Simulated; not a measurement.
# The antisite Si_C in SiC (F-43m) at charge −2

Wanted: the geometry of Si_C at charge −2 in SiC (F-43m), and the states that it brings. We take a cell of 54 host atoms with 1 C taken out and 1 Si put in.

Program: an electronic-structure code. Level of theory: plane-wave PAW DFT, r2SCAN; relaxation and single points of a defect supercell at fixed charge in a uniform background. Results are calculated unless marked as measured.

### Step 1. Starting point

The cell holds 54 atoms: 28 Si and 26 C. Its edges and angles: a = 9.242 Å, b = 9.242 Å, c = 9.242 Å, α = 60.0°, β = 60.0°, γ = 60.0°. It derives from SiC (space group F-43m). Nearest the centre at fractional (0.417, 0.417, 0.417): Si28 at 0.00 Å, Si29 at 1.89 Å, Si33 at 1.89 Å, Si45 at 1.89 Å, Si27 at 1.89 Å, C46 at 3.08 Å, C34 at 3.08 Å, C16 at 3.08 Å. The cell carries charge −2.

Known beforehand: the electronic dielectric constant, 7.06, and the static one, 10.43, computed on the host (DFPT, PBEsol, on the r2SCAN cell), and a cell off the functional's own equilibrium shifts the ionic part.

The cell's shortest repeat is 9.2 Å.

### Step 2. Relaxing the atoms, r2SCAN

Random displacements of about 0.05 Å break the site symmetry at the start, so that the relaxation can reach a distorted minimum if there is one. Forces are taken on a 2×2×2 shifted mesh. The cell holds 2 electrons more than the neutral one, with a uniform background that keeps it neutral on the whole.

qm2.relax/input.yaml

```yaml
crystal:
  lattice:
    - [0.0, 6.53488873, 6.53488873]
    - [6.53488873, 0.0, 6.53488873]
    - [6.53488873, 6.53488873, 0.0]
  atoms:
    - { symbol: Si, position: [0.0, 0.0, 0.0] }
    - { symbol: C, position: [0.08333333, 0.08333333, 0.08333333] }
    - { symbol: Si, position: [0.0, 0.0, 0.33333333] }
    - { symbol: C, position: [0.08333333, 0.08333333, 0.41666667] }
    - { symbol: Si, position: [0.0, 0.0, 0.66666667] }
    - { symbol: C, position: [0.08333333, 0.08333333, 0.75] }
    - { symbol: Si, position: [0.0, 0.33333333, 0.0] }
    - { symbol: C, position: [0.08333333, 0.41666667, 0.08333333] }
    - { symbol: Si, position: [0.0, 0.33333333, 0.33333333] }
    - { symbol: C, position: [0.08333333, 0.41666667, 0.41666667] }
    - { symbol: Si, position: [0.0, 0.33333333, 0.66666667] }
    - { symbol: C, position: [0.08333333, 0.41666667, 0.75] }
    - { symbol: Si, position: [0.0, 0.66666667, 0.0] }
    - { symbol: C, position: [0.08333333, 0.75, 0.08333333] }
    - { symbol: Si, position: [0.0, 0.66666667, 0.33333333] }
    - { symbol: C, position: [0.08333333, 0.75, 0.41666667] }
    - { symbol: Si, position: [0.0, 0.66666667, 0.66666667] }
    - { symbol: C, position: [0.08333333, 0.75, 0.75] }
    - { symbol: Si, position: [0.33333333, 0.0, 0.0] }
    - { symbol: C, position: [0.41666667, 0.08333333, 0.08333333] }
    - { symbol: Si, position: [0.33333333, 0.0, 0.33333333] }
    - { symbol: C, position: [0.41666667, 0.08333333, 0.41666667] }
    - { symbol: Si, position: [0.33333333, 0.0, 0.66666667] }
    - { symbol: C, position: [0.41666667, 0.08333333, 0.75] }
    - { symbol: Si, position: [0.33333333, 0.33333333, 0.0] }
    - { symbol: C, position: [0.41666667, 0.41666667, 0.08333333] }
    - { symbol: Si, position: [0.33333333, 0.33333333, 0.33333333] }
    - { symbol: Si, position: [0.41666667, 0.41666667, 0.41666667] }
    - { symbol: Si, position: [0.33333333, 0.33333333, 0.66666667] }
    - { symbol: C, position: [0.41666667, 0.41666667, 0.75] }
    - { symbol: Si, position: [0.33333333, 0.66666667, 0.0] }
    - { symbol: C, position: [0.41666667, 0.75, 0.08333333] }
    - { symbol: Si, position: [0.33333333, 0.66666667, 0.33333333] }
    - { symbol: C, position: [0.41666667, 0.75, 0.41666667] }
    - { symbol: Si, position: [0.33333333, 0.66666667, 0.66666667] }
    - { symbol: C, position: [0.41666667, 0.75, 0.75] }
    - { symbol: Si, position: [0.66666667, 0.0, 0.0] }
    - { symbol: C, position: [0.75, 0.08333333, 0.08333333] }
    - { symbol: Si, position: [0.66666667, 0.0, 0.33333333] }
    - { symbol: C, position: [0.75, 0.08333333, 0.41666667] }
    - { symbol: Si, position: [0.66666667, 0.0, 0.66666667] }
    - { symbol: C, position: [0.75, 0.08333333, 0.75] }
    - { symbol: Si, position: [0.66666667, 0.33333333, 0.0] }
    - { symbol: C, position: [0.75, 0.41666667, 0.08333333] }
    - { symbol: Si, position: [0.66666667, 0.33333333, 0.33333333] }
    - { symbol: C, position: [0.75, 0.41666667, 0.41666667] }
    - { symbol: Si, position: [0.66666667, 0.33333333, 0.66666667] }
    - { symbol: C, position: [0.75, 0.41666667, 0.75] }
    - { symbol: Si, position: [0.66666667, 0.66666667, 0.0] }
    - { symbol: C, position: [0.75, 0.75, 0.08333333] }
    - { symbol: Si, position: [0.66666667, 0.66666667, 0.33333333] }
    - { symbol: C, position: [0.75, 0.75, 0.41666667] }
    - { symbol: Si, position: [0.66666667, 0.66666667, 0.66666667] }
    - { symbol: C, position: [0.75, 0.75, 0.75] }
  host:
    repeats: [3, 3, 3]
    atoms:
      - { symbol: Si, position: [0.0, 0.0, 0.0] }
      - { symbol: C, position: [0.25, 0.25, 0.25] }
total_charge: -2
basis:
  ecutwfc: 500
  xc_grid: 2
hamiltonian:
  xc: r2scan
  pseudopotentials: { kind: paw, paw: { folder: soft_1 } }
kpoints:
  mp_grid: { grid: [2, 2, 2], shift: [0.5, 0.5, 0.5] }
scf:
  occupations: { method: fixed }
  max_iter: 100
output:
  forces: true
  charged_corrections:
    epsilon: 7.06
    static_epsilon: 10.43
    defect_position: [0.416667, 0.416667, 0.416667]
relax:
  f_tol: 0.02
  max_steps: 80
  random_displacement: { amplitude: 0.05, seed: 5663 }
checkpoint:
  write: "../qm2.relax.run"
  compress: false
  write_wavefunctions: true
  write_every: 100000
```

On the command line:

```bash
$ dft run input.yaml --threads 4 --pin off --max-ram 7536MiB --backend cpu --events-out ev --progress --plain --runs-dir out
```

Numbers of over 12 decimals in the logs are rounded to 6 here.

The log of the run:

```text
[... repeated set-up lines and file paths are left out, and long positions are rounded to six places ...]
Engine: dft, aarch64-unknown-linux-gnu
Pseudopotentials: kind: paw
Pseudopotential: Si, paw, valence charge 4, recommended cutoff 500 eV (meta_gga), soft_1/Si.paw
Pseudopotential: C, paw, valence charge 4, recommended cutoff 500 eV (meta_gga), soft_1/C.paw
Functional definition: r2SCAN
  parameter k0 = 0.174
  parameter k1 = 0.065
  parameter a1 = 4.9479
  exchange = r2scan_x(k0 = k0, k1 = k1, a1 = a1)
  correlation = r2scan_c
Crystal: 54 atoms, lattice volume = 558.142 Å³
Basis set: ecut = 500 eV, 14163 PW (Γ), exchange–correlation on 144×144×144 points (8 copies of the dense FFT grid, shifted against one another)
Bands: 163, of which v1, the nominal top of the filled ones, is band 109 counted from 1 (108 counted from 0)
Symmetry: 1 space group operations
k-points: 4 of 8 (time reversal used)
Non-local potential: Si, projectors of the file, l = 0: 2, l = 1: 2, l = 2: 1
Non-local potential: C, projectors of the file, l = 0: 2, l = 1: 2, l = 2: 1
PAW form: soft (Blöchl's): semilocal exchange-correlation on the pseudo side does not see the compensation charge
PAW frozen core: Si, regenerated for the run's functional (the file was generated under x = pbe(κ = 0.804, μ = 0.219515), c = pbe(β = 0.066725))
PAW frozen core: C, regenerated for the run's functional (the file was generated under x = pbe(κ = 0.804, μ = 0.219515), c = pbe(β = 0.066725))
PAW one-centre angular grid: Si, 302 points (default); XC on 160 Gauss nodes
PAW one-centre angular grid: C, 302 points (default); XC on 219 of its mesh's 2255 points in the sphere
Initial density: superposition of atomic densities (chi_scale 0.1, normalization cell, long waves kept (reshape's long-wave potential 0.16 eV rms))
Initial wavefunctions: pseudopotential atomic-orbital guess
Functional: x = r2scan, c = r2scan; τ floored in thin density (d = 2e-4 eV/Å³)
SCF iter   1: F=—  HF=-24445.154908 eV  |F-HF|=—  |Δ(HF+E_count)|=         —  Δρ=1.26e-1  dr2=1.11e2  dr2_τ=1.30e1  ethr=3.10e-3  ⟨swp⟩=6.0  Hψ=2322  notcnv=0  defer=207
preconditioner: auto → Resta (q_TF=auto, 2.333 Å⁻¹)  ε∞=4.0  [insulator: Δε(μ)=0.129 eV  Ē_g=13.451 eV  n_scr=112 (ndim 8)  ℏωp=23.2 eV  f_vac=0.000  ε∞_Penn≈4.0]
SCF iter   2: F=—  HF=-24418.823761 eV  |F-HF|=—  |Δ(HF+E_count)|=    2.63e1  Δρ=4.89e-2  dr2=1.28e1  dr2_τ=1.13e0  ethr=3.10e-3  ⟨swp⟩=3.8  Hψ=1464  notcnv=0  defer=206
SCF iter   3: F=—  HF=-24419.119989 eV  |F-HF|=—  |Δ(HF+E_count)|=   2.96e-1  Δρ=1.74e-2  dr2=1.13e0  dr2_τ=4.28e-2  ethr=3.10e-3  ⟨swp⟩=3.0  Hψ=1001  notcnv=0  defer=208
SCF iter   4: F=—  HF=-24419.329105 eV  |F-HF|=—  |Δ(HF+E_count)|=   2.09e-1  Δρ=1.74e-3  dr2=1.27e-2  dr2_τ=1.63e-3  ethr=5.18e-4  ⟨swp⟩=3.0  Hψ=957  notcnv=0  defer=208
SCF iter   5: F=—  HF=-24419.331674 eV  |F-HF|=—  |Δ(HF+E_count)|=   2.57e-3  Δρ=4.21e-4  dr2=1.06e-3  dr2_τ=6.82e-5  ethr=5.82e-6  ⟨swp⟩=3.0  Hψ=802  notcnv=0  defer=208
SCF iter   6: F=—  HF=-24419.331703 eV  |F-HF|=—  |Δ(HF+E_count)|=   2.92e-5  Δρ=9.35e-5  dr2=6.24e-5  dr2_τ=4.13e-6  ethr=4.88e-7  ⟨swp⟩=2.2  Hψ=952  notcnv=0  defer=208
SCF iter   7: F=-24419.331713 eV  HF=-24419.331713 eV  |F-HF|=6.70e-7  |Δ(HF+E_count)|=   1.02e-5  Δρ=2.66e-5  dr2=3.94e-6  dr2_τ=3.33e-7  ethr=4.59e-9  ⟨swp⟩=5.0  Hψ=2284  notcnv=0
SCF 1 converged in 7 iterations: F = -24419.331713 eV  dr2 = 3.94e-6
  greatest PAW one-centre occupation: 0.773 electrons in one spin orbital (limit 2), on the Si atom at site 27 (counted from 0), in its partial waves of l = 0
relax step   1: F+E_penalty+E_count = -24419.33171257 eV  Δ(F+E_penalty+E_count) = +0.000e0 eV  max|allowed force component| = 7.086e0 eV/Å  Δτ_max = 0.0000 Å  (7 SCF iters, dr2 threshold 1.00e-5 eV, accepted)
[... the SCF cycles and remarks between the steps are left out from here to the last step ...]
relax step   2: F+E_penalty+E_count = -24424.31266857 eV  Δ(F+E_penalty+E_count) = -4.981e0 eV  max|allowed force component| = 1.445e0 eV/Å  Δτ_max = 0.1967 Å  (5 SCF iters, dr2 threshold 1.00e-4 eV, accepted)
relax step   3: F+E_penalty+E_count = -24424.98002509 eV  Δ(F+E_penalty+E_count) = -6.674e-1 eV  max|allowed force component| = 2.230e-1 eV/Å  Δτ_max = 0.0859 Å  (5 SCF iters, dr2 threshold 1.00e-4 eV, accepted)
relax step   4: F+E_penalty+E_count = -24424.97347254 eV  Δ(F+E_penalty+E_count) = +6.553e-3 eV  max|allowed force component| = 2.841e-1 eV/Å  Δτ_max = 0.0307 Å  (5 SCF iters, dr2 threshold 3.11e-6 eV, rejected (line search))
relax step   5: F+E_penalty+E_count = -24424.99320016 eV  Δ(F+E_penalty+E_count) = -1.318e-2 eV  max|allowed force component| = 4.427e-2 eV/Å  Δτ_max = 0.0150 Å  (6 SCF iters, accepted)
relax step   6: F+E_penalty+E_count = -24424.99236109 eV  Δ(F+E_penalty+E_count) = +8.391e-4 eV  max|allowed force component| = 7.354e-2 eV/Å  Δτ_max = 0.0149 Å  (6 SCF iters, rejected (line search))
SCF iter   1: F=—  HF=-24424.994398 eV  |F-HF|=—  |Δ(HF+E_count)|=         —  Δρ=3.54e-4  dr2=5.82e-4  dr2_τ=4.06e-4  ethr=2.90e-6  ⟨swp⟩=5.2  Hψ=1321  notcnv=0  defer=208
SCF iter   2: F=—  HF=-24424.994426 eV  |F-HF|=—  |Δ(HF+E_count)|=   2.75e-5  Δρ=1.99e-4  dr2=1.69e-4  dr2_τ=1.40e-6  ethr=2.67e-7  ⟨swp⟩=2.0  Hψ=921  notcnv=0  defer=208
SCF iter   3: F=—  HF=-24424.994424 eV  |F-HF|=—  |Δ(HF+E_count)|=   2.18e-6  Δρ=3.27e-5  dr2=6.81e-6  dr2_τ=4.53e-7  ethr=7.75e-8  ⟨swp⟩=2.0  Hψ=826  notcnv=0  defer=194
SCF iter   4: F=—  HF=-24424.994210 eV  |F-HF|=—  |Δ(HF+E_count)|=   2.14e-4  Δρ=1.15e-5  dr2=6.72e-7  dr2_τ=1.84e-8  ethr=3.12e-9  ⟨swp⟩=2.0  Hψ=780  notcnv=0  defer=193
SCF iter   5: F=-24424.994210 eV  HF=-24424.994210 eV  |F-HF|=5.68e-9  |Δ(HF+E_count)|=   3.39e-7  Δρ=2.59e-6  dr2=5.02e-8  dr2_τ=3.72e-9  ethr=4.59e-11  ⟨swp⟩=5.0  Hψ=2308  notcnv=0
SCF 7 converged in 5 iterations: F = -24424.994210 eV  dr2 = 5.02e-8
relax step   7: F+E_penalty+E_count = -24424.99420994 eV  Δ(F+E_penalty+E_count) = -1.010e-3 eV  max|allowed force component| = 6.184e-3 eV/Å  Δτ_max = 0.0072 Å  (5 SCF iters, accepted)
NSCF: frozen V_eff on 4 k-points
the band table was solved once a step of the walk had ended and its energy, with any forces and stress, was formed, with the checks that follow a solve (3866 applications of the Hamiltonian). They found nothing against the state; [...]
iter 1 solved again at ethr=2.30e-11 eV; its pass at ethr=3.10e-3 eV (dr2=5.02e-8 eV) is discarded
SCF iter   1: F=—  HF=-24424.994210 eV  |F-HF|=—  |Δ(HF+E_count)|=         —  Δρ=2.59e-6  dr2=5.02e-8  dr2_τ=3.72e-9  ethr=2.30e-11  ⟨swp⟩=1.0  Hψ=1820  notcnv=0
SCF iter   2: F=-24424.994210 eV  HF=-24424.994210 eV  |F-HF|=7.01e-9  |Δ(HF+E_count)|=   5.24e-9  Δρ=1.41e-6  dr2=1.15e-8  dr2_τ=2.90e-10  ethr=2.30e-11  ⟨swp⟩=4.0  Hψ=1561  notcnv=0
SCF 8 converged in 2 iterations: F = -24424.994210 eV  dr2 = 1.15e-8
NSCF: frozen V_eff on 4 k-points
the band table was solved once a step of the walk had ended and its energy, with any forces and stress, was formed, with the checks that follow a solve (2477 applications of the Hamiltonian). They found nothing against the state; [...]
SCF converged after 2 iterations
Free energy (F): -24424.994210 eV
Harris-Foulkes:  -24424.994210 eV  (|F-HF|=7.01e-9)
Internal energy: -24424.994210 eV  (E = F + TS)
E sigma→0 (E₀):  -24424.994210 eV
Fermi energy:    12.083623 eV
--- Per-component energies (eV) ---
  E_band       = 737.209720
  E_kinetic    = 3626.081830
  E_local      = -2509.628777  (includes V_loc(G=0)·N_el)
  E_nonlocal   = 1204.435837
  E_hartree    = 865.340130
  E_xc         = -2776.302398
  E_vxc        = -3212.502334  (∫ρ·V_xc dr)
  E_paw        = -17158.994297  (= ΣΔE_a)
  E_vpaw       = -251.109837  (= ΣTr[D̂ρ^β])
  E_aug_tail   = 0.000407  (compensation charges beyond the density's cutoff)
  E_vtau       = 149.252377  (kinetic-family band-sum trace: ∫τ·v_τ [+ j·A + Jᵃ·Aᵃ] dr)
  E_ewald      = -7673.142694
  E_core_change = -2.784248  (= ΣΔE_core)
  E_smearing   = -0.000000  (= −TS)
  E_closure    = -0.000000  (closes the sum)
  E_deformation_potential = -36.618831  (in the stress; not in F)
  Σ components = -24424.994210   (vs F -24424.994210, Δ=0.00e0)
--- Forces (eV/Å), atoms counted from 1 ---
  atom   1  Si    -0.00152109    -0.00158542    -0.00237855
  atom   2  C      0.00042639     0.00025032     0.00031774
  [... 9 atoms left out ...]
  atom  12  C      0.00068998    -0.00000052     0.00253221
  [... 3 atoms left out ...]
  atom  16  C      0.00156062    -0.00037669     0.00032955
  [... 10 atoms left out ...]
  atom  27  Si     0.00094011     0.00466141     0.00473416
  atom  28  Si    -0.00610925    -0.00617235    -0.00425920
  atom  29  Si    -0.00407174    -0.00457515     0.00119369
  atom  30  C     -0.00060058    -0.00015525    -0.00073432
  [... 2 atoms left out ...]
  atom  33  Si    -0.00039090     0.00069033    -0.00058276
  atom  34  C     -0.00040565    -0.00068534     0.00082972
  [... 10 atoms left out ...]
  atom  45  Si     0.00009291     0.00382157    -0.00143006
  atom  46  C     -0.00032381    -0.00043081    -0.00011105
  [... 8 atoms left out ...]
  max |Σ_I F_I| component: 2.13e-3 eV/Å
--- Charged-cell corrections in eV (Makov–Payne, q = -2.000 e, ε = 10.430) ---
  F (periodic)     = -24424.994210  (uncorrected; the corrections below are reported, never added to it)
  E_corr1          = +0.968625  (monopole, q²α_M/2εL)
  F Makov-Payne    = -24424.025585  (F + E_corr1; no measured alignment; for a localised charge, not one spread in a band: unchecked)
  no potential alignment in this run, which stands beside a crystal: run the host's input off dft write-host-input, and read the two finished runs by dft place-levels (neither reads a slab, a wire or a sheet, whose cell leaves a vacuum)
--- Band table (eV) ---
  k-point 0: bands = ["-6.6601", "-5.5760", "-4.9289", "-4.9288", [... 155 left out ...] "18.2619", "18.3406", "18.3893", "18.3894"]
  k-point 1: bands = ["-6.2986", "-5.9271", "-5.5549", "-5.2566", [... 155 left out ...] "18.1428", "18.2126", "18.2723", "18.3220"]
  [... further k-points left out ...]
--- Relaxed structure (7 steps of the walk, 5 accepted, 0 SCFs on fresh bases) ---
  F+E_penalty+E_count = -24424.99420994 eV   max|allowed force component| = 6.184e-3 eV/Å
  atoms:
    - { symbol: Si, position: [-0.000791, -3.537126412736112e-5, 0.000443] }
    - { symbol: C, position: [0.082691, 0.083449, 0.083932] }
    [... 9 atoms left out ...]
    - { symbol: C, position: [0.076983, 0.417321, 0.755697] }
    [... 3 atoms left out ...]
    - { symbol: C, position: [0.076993, 0.755211, 0.417799] }
    [... 10 atoms left out ...]
    - { symbol: Si, position: [0.321171, 0.321961, 0.322459] }
    - { symbol: Si, position: [0.415516, 0.416295, 0.416865] }
    - { symbol: Si, position: [0.322090, 0.322829, 0.699408] }
    - { symbol: C, position: [0.416421, 0.417177, 0.756021] }
    [... 2 atoms left out ...]
    - { symbol: Si, position: [0.322103, 0.698833, 0.323334] }
    - { symbol: C, position: [0.416408, 0.755523, 0.417654] }
    [... 10 atoms left out ...]
    - { symbol: Si, position: [0.698050, 0.322883, 0.323317] }
    - { symbol: C, position: [0.754771, 0.417160, 0.417644] }
    [... 8 atoms left out ...]
```

Run time: 2.8 min. Hardware: 4 threads of Arm Neoverse V1, shared host; peak memory 2.7 GiB; 11 min of CPU time.

Step by step:

| step | energy less that of the first step (eV) | largest force component (eV/Å) |
| --- | --- | --- |
| 1 | 0.0000 | 7.0862 |
| 2 | -4.9810 | 1.4454 |
| 3 | -5.6483 | 0.2230 |
| 4 | -5.6418 | 0.2841 |
| 5 | -5.6615 | 0.0443 |
| 6 | -5.6606 | 0.0735 |
| 7 | -5.6625 | 0.0062 |

Relaxation steps 4, 6 were tried and not accepted.

The atoms that moved most (Å, from the sites as typed, ahead of the random displacement, the mean shift of all atoms taken out):

| atom | dx | dy | dz | length |
| --- | --- | --- | --- | --- |
| Si27 | -0.150 | -0.151 | -0.151 | 0.261 |
| Si29 | 0.140 | 0.140 | -0.139 | 0.242 |
| Si33 | 0.140 | -0.139 | 0.140 | 0.242 |
| Si45 | -0.139 | 0.140 | 0.140 | 0.241 |
| C10 | 0.012 | -0.037 | -0.037 | 0.054 |
| C22 | -0.037 | 0.012 | -0.037 | 0.054 |
| C26 | -0.037 | -0.037 | 0.012 | 0.053 |
| C30 | 0.038 | 0.038 | 0.005 | 0.053 |

The largest force component ends at 0.0062 eV/Å, within the tolerance of 0.02 eV/Å. The energy fell by 5.66 eV, counted from the randomly displaced start.

Neighbours of Si28 at the end:

| atom | distance (Å) |
| --- | --- |
| Si45 | 2.132 |
| Si33 | 2.132 |
| Si29 | 2.132 |
| Si27 | 2.136 |
| C10 | 3.124 |
| C22 | 3.124 |
| C26 | 3.124 |
| C12 | 3.130 |
| C24 | 3.130 |
| C16 | 3.130 |
| C40 | 3.131 |
| C32 | 3.131 |
| C44 | 3.131 |
| C30 | 3.143 |
| C34 | 3.143 |
| C46 | 3.143 |

(Part 1 of 2 ends here.)

[Logs are printed without paths, hosts, clocks, repeated set-up lines and the standing remarks that a program may print on its own settings, such as how far it seeks lower states.]

[Hosts, paths, dates, database ids (printed as entryN), source tags and the programs' standing remarks are cut or masked in the printed files.]

[A defect's name tells the site on which it was built; relaxed atoms can leave that site.]

[For some hosts the program warned that the k-mesh of the response run may be too coarse for force constants and the static dielectric constant; such warnings are not shown here.]
